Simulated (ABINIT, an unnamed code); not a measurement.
# How the form of the self-energy moves the gap of MoS2 (P6_3/mmc), part 2 of 2

Wanted: the gap of MoS2 (P6_3/mmc) under several approximations.

ABINIT 10.8.3; PBEsol and many-body steps on it, plane waves. Known limits of the many-body steps: not at the basis limit; no spin-orbit coupling; coarse k mesh.

So far. Step 3 (Screening, 3×3×1 mesh, 97 bands, screening to 114.3 eV): Local fields lower ε∞ by 11 %. On a Γ-centred mesh this coarse the value itself is usually too large, while a short band sum pulls it down. Step 4 (G0W0, Godby-Needs plasmon pole): The gap on the mesh goes from 1.04 eV to 1.75 eV, a correction of +0.71 eV.

The database entry behind the starting cell differs from later determinations by our own check (about 0.3 % long), so it need not match the best structure at ambient conditions.

## Step 5: G0W0, von der Linden-Horsch plasmon pole

Level of this step: G0W0 on PBEsol, plane waves, norm-conserving pseudopotentials (ABINIT).

File run.abi:

```
acell 3*1.0 Angstrom
rprim 
  3.169000000004 -0.000000000001 0.000000000000
  -1.584500000001 2.744434504597 0.000000000000
  0.000000000000 0.000000000000 12.324000000000
ntypat 2
znucl 42 16
natom 6
typat 1 1 2 2 2 2
xred 
  0.333333333333 0.666666666667 0.250000000000
  0.666666666667 0.333333333333 0.750000000000
  0.333333333333 0.666666666667 0.623000000000
  0.666666666667 0.333333333333 0.123000000000
  0.333333333333 0.666666666667 0.877000000000
  0.666666666667 0.333333333333 0.377000000000
pp_dirpath "pseudos"
pseudos "Mo.upf, S.upf"
ecut 36
ngkpt 3 3 1
nshiftk 1
shiftk 0 0 0
kptopt 1
chksymbreak 0
istwfk *1
occopt 1
irdwfk 1
optdriver 4
nband 97
gwcalctyp 0
ecutsigx 36
symsigma 1
nkptgw 2
kptgw 
  0.0000000000 0.0000000000 0.0000000000
  0.3333333333 0.3333333333 0.0000000000
bdgw 
  25 28
  25 28
ecuteps 4.2
irdscr 1
ppmodel 3
indata_prefix "in"
outdata_prefix "out"
tmpdata_prefix "tmp"
```

Run with:

```sh
$ OMP_NUM_THREADS=1 mpirun -n 4 abinit run.abi > log
```

Numbers of over 12 decimals in the logs are rounded to 6 here.

Output:

```text
.Version 10.8.3 of ABINIT. v10.8.2 released Aug 2026.

 Symmetries : space group P6_3/m m c (#194); Bravais hP (primitive hexag.)
[... echo of the input left out ...]
== DATASET  1 ==================================================================
-   mpi_nproc: 4, omp_nthreads: 1 (-1 if OMP is not activated)

--- !DatasetInfo
iteration_state: {dtset: 1, }
dimensions: {natom: 6, nkpt: 3, mband: 97, nsppol: 1, nspinor: 1, nspden: 1, mpw: 7476, }
cutoff_energies: {ecut:  36.0, pawecutdg:  -1.0, }
electrons: {nelect:   5.20000000E+01, charge:   0.00000000E+00, occopt:   1.00000000E+00, tsmear:   1.00000000E-02, }

 SIGMA: Calculation of the GW corrections

 Based on a program developped by R.W. Godby, V. Olevano, G. Onida, and L. Reining.
 Incorporated in ABINIT by V. Olevano, G.-M. Rignanese, and M. Torrent.
.Using double precision arithmetic ; gwpc =  8

[... cell and pseudopotentials left out ...]
--------------------------------------------------------------------------------

 ==== K-mesh for the wavefunctions ====
 Number of points in the irreducible wedge :     3
[... list of points left out ...]
 Together with 24 symmetry operations and time-reversal symmetry
 yields     9 points in the full Brillouin Zone.

 ==== Q-mesh for screening function ====
 Number of points in the irreducible wedge :     3
[... list of points left out ...]
 Together with 24 symmetry operations and time-reversal symmetry
 yields     9 points in the full Brillouin Zone.

 vcoul_init : cutoff-mode = AUXILIARY_FUNCTION
 q-points for optical limit:   1
     1)      0.000010    0.000020    0.000030
 setmesh: FFT mesh size selected  =    32x   32x  128
          total number of points  =       131072

 Number of electrons calculated from density =   52.0000; Expected =   52.0000
[...]
number of omega for Sigma on real axis              0
 max omega for Sigma on real axis  [eV]           0.00
 zcut for avoiding poles [eV]                     0.10

 EPSILON^-1 parameters (SCR file):
 dimension of the eps^-1 matrix on file            291
 dimension of the eps^-1 matrix used               291
 number of plane-waves for wavefunctions          7437
 number of bands                                    97
 number of q-points in IBZ                           3
 number of frequencies                               2
 number of real frequencies                          1
 number of imag frequencies                          1

 matrix elements of self-energy operator (all in [eV])

 Perturbative Calculation

--- !SelfEnergy_ee
iteration_state: {dtset: 1, }
kpoint     : [   0.000,    0.000,    0.000, ]
spin       : 1
KS_gap     :    2.094
QP_gap     :    2.611
Delta_QP_KS:    0.516
data: !SigmaeeData |
     Band     E0 <VxcDFT>   SigX SigC(E0)      Z dSigC/dE  Sig(E)    E-E0       E
       25   7.228 -13.594 -16.570   2.605   0.825  -0.212 -13.900  -0.306   6.921
       26   8.399 -16.270 -17.350   1.548   0.822  -0.216 -15.886   0.384   8.783
       27  10.493 -15.558 -10.907  -3.558   0.825  -0.212 -14.657   0.901  11.394
[...]
--- !SelfEnergy_ee
iteration_state: {dtset: 1, }
kpoint     : [   0.333,    0.333,    0.000, ]
spin       : 1
KS_gap     :    1.652
QP_gap     :    2.426
Delta_QP_KS:    0.775
data: !SigmaeeData |
     Band     E0 <VxcDFT>   SigX SigC(E0)      Z dSigC/dE  Sig(E)    E-E0       E
[...]
27   9.435 -17.535 -12.657  -3.404   0.821  -0.218 -16.325   1.210  10.646
       28   9.435 -17.535 -12.657  -3.404   0.821  -0.218 -16.325   1.210  10.646

== END DATASET(S) ==============================================================
================================================================================

 -outvars: echo values of variables after computation  --------
           etotal      0.0000000000E+00
            nband          97
             nkpt           3
          spgroup         194
 [... the other variables as echoed above ...]

 Calculation completed.
```

Numbers from this step:

| Property | Result |
| --- | --- |
| G0W0 gap on the points computed | 1.863 eV |
| starting gap on the mesh | 1.037 eV |
| k of the valence top | 0, 0, 0 |
| k of the conduction bottom | 0.3333, 0.3333, 0 |
| Z at the valence top | 0.822 |
| Z at the conduction bottom | 0.821 |
| least direct G0W0 gap on the computed points | 2.427 eV |

Against G0W0 in ABINIT (3×3×1 mesh, 97 bands, screening to 114.3 eV, Godby-Needs plasmon pole), the gap moves by +0.118 eV.

## Step 6: G0W0, Hybertsen-Louie plasmon pole

Changes to run.abi since step 5:

```diff
@@ -41,3 +41,3 @@
 irdscr 1
-ppmodel 3
+ppmodel 2
 indata_prefix "in"
```

Output:

```text
.Version 10.8.3 of ABINIT. v10.8.2 released Aug 2026.

 Symmetries : space group P6_3/m m c (#194); Bravais hP (primitive hexag.)
[... echo of the input left out ...]
== DATASET  1 ==================================================================
-   mpi_nproc: 4, omp_nthreads: 1 (-1 if OMP is not activated)

--- !DatasetInfo
iteration_state: {dtset: 1, }
dimensions: {natom: 6, nkpt: 3, mband: 97, nsppol: 1, nspinor: 1, nspden: 1, mpw: 7476, }
cutoff_energies: {ecut:  36.0, pawecutdg:  -1.0, }
[...]
Band     E0 <VxcDFT>   SigX SigC(E0)      Z dSigC/dE  Sig(E)    E-E0       E
[...]
27   9.435 -17.535 -12.657  -3.323   0.821  -0.217 -16.257   1.277  10.713
       28   9.435 -17.535 -12.657  -3.323   0.821  -0.217 -16.257   1.277  10.713

== END DATASET(S) ==============================================================
================================================================================

 -outvars: echo values of variables after computation  --------
           etotal      0.0000000000E+00
            nband          97
             nkpt           3
          spgroup         194
 [... the other variables as echoed above ...]

 Calculation completed.
```

This step gave:

```yaml
g0w0_gap_on_the_points_computed: 1.856 eV
starting_gap_on_the_mesh: 1.037 eV
k_of_the_valence_top: 0, 0, 0
k_of_the_conduction_bottom: 0.3333, 0.3333, 0
least_direct_g0w0_gap_on_the_computed_points: 2.425 eV
```

Against G0W0 in ABINIT (3×3×1 mesh, 97 bands, screening to 114.3 eV, Godby-Needs plasmon pole), the gap moves by +0.111 eV.

## Step 7: One-shot Hartree-Fock

This step: one-shot Hartree-Fock on PBEsol, plane waves, norm-conserving pseudopotentials.

Changes to run.abi since step 6:

```diff
@@ -28,4 +28,4 @@
 optdriver 4
-nband 97
-gwcalctyp 0
+nband 30
+gwcalctyp 5
 ecutsigx 36
@@ -39,5 +39,4 @@
   25 28
-ecuteps 4.2
-irdscr 1
-ppmodel 2
+ixc_sigma 40
+fftgw 31
 indata_prefix "in"
```

Output:

```text
.Version 10.8.3 of ABINIT. v10.8.2 released Aug 2026.

 Symmetries : space group P6_3/m m c (#194); Bravais hP (primitive hexag.)
[... echo of the input left out ...]
== DATASET  1 ==================================================================
-   mpi_nproc: 4, omp_nthreads: 1 (-1 if OMP is not activated)

--- !DatasetInfo
iteration_state: {dtset: 1, }
dimensions: {natom: 6, nkpt: 3, mband: 30, nsppol: 1, nspinor: 1, nspden: 1, mpw: 7476, }
cutoff_energies: {ecut:  36.0, pawecutdg:  -1.0, }
[...]
Band     E0 <VxcDFT>   SigX SigC(E0)      Z dSigC/dE  Sig(E)    E-E0       E
[...]
27   9.435 -17.535 -12.657   0.000   1.000   0.000 -12.657   4.878  14.313
       28   9.435 -17.535 -12.657   0.000   1.000   0.000 -12.657   4.878  14.313

== END DATASET(S) ==============================================================
================================================================================

 -outvars: echo values of variables after computation  --------
           etotal      0.0000000000E+00
            nband          30
             nkpt           3
          spgroup         194
 [... the other variables as echoed above ...]

 Calculation completed.
```

This step gave:

* quasiparticle gap on the points computed: 6.994 eV
* starting gap on the mesh: 1.037 eV
* k of the valence top: 0, 0, 0
* k of the conduction bottom: 0.3333, 0.3333, 0
* least direct quasiparticle gap on the computed points: 7.782 eV

Against G0W0 in ABINIT (3×3×1 mesh, 97 bands, screening to 114.3 eV, Godby-Needs plasmon pole), the gap moves by +5.249 eV.

## Step 8: Side by side

```csv
run,mesh,bands,screening cutoff (eV),DFT gap (eV),gap on the mesh (eV),direct (eV),ε∞ used
"G0W0, Godby-Needs plasmon pole",3×3×1,97,114.3,1.037,1.745,2.307,17.45
"G0W0, von der Linden-Horsch plasmon pole",3×3×1,97,114.3,1.037,1.863,2.427,17.45
"G0W0, Hybertsen-Louie plasmon pole",3×3×1,97,114.3,1.037,1.856,2.425,17.45
one-shot Hartree-Fock,3×3×1,-,-,1.037,6.994,7.782,-
```

## Step 9: Summary of results

```json
{"G0W0, Godby-Needs plasmon pole": "1.745 eV", "G0W0, von der Linden-Horsch plasmon pole": "1.863 eV", "G0W0, Hybertsen-Louie plasmon pole": "1.856 eV", "one-shot Hartree-Fock": "6.994 eV", "known limits": "not at the basis limit; no spin-orbit coupling; coarse k mesh"}
```

What this shows: G0W0, von der Linden-Horsch plasmon pole: +0.118 eV against G0W0, Godby-Needs plasmon pole. G0W0, Hybertsen-Louie plasmon pole: +0.111 eV against G0W0, Godby-Needs plasmon pole. One-shot Hartree-Fock: +5.249 eV against G0W0, Godby-Needs plasmon pole. Bare exchange alone opens the gap to 6.99 eV; against G0W0, correlation takes back 5.25 eV. Bands and cutoff are finite, so the gap is not at the basis limit. The miss can reach some tenths of an eV and take either sign; the mesh is an error of its own. In the G0W0 runs levels were corrected at 2 k points alone, so a gap called «on the mesh» is the least over those, and an edge elsewhere would be missed. A denser mesh or path gives a starting gap of 0.85 eV: the GW mesh misses a band edge, so its gaps are not the fundamental one. The 3×3×1 mesh is coarse for this cell, which bears on the long-range parts of exchange and screening. The many-body steps are scalar-relativistic: spin-orbit coupling is not in them.

[Paths, hosts, dates, memory and timing lines, banners, echoed tables and standing remarks are left out of the program output.]

[Logs are printed without paths, hosts, clocks, repeated set-up lines and the standing remarks that a program may print on its own settings, such as how far it seeks lower states.]

[Runs of the session that timed out or met a known fault of the program may be left out.]

[Hosts, paths, dates, database ids (printed as entryN), source tags and the programs' standing remarks are cut or masked in the printed files.]

[G0W0 gaps are taken among the corrected bands and points alone; a level outside them can change the order at an edge.]

[Where the unnamed code stands beside ABINIT at settings called matched, ABINIT's density can come from a denser mesh and the files from another edition; pairs whose starting gaps differed by over 0.03 eV were left out, so agreement reads better than it is.]
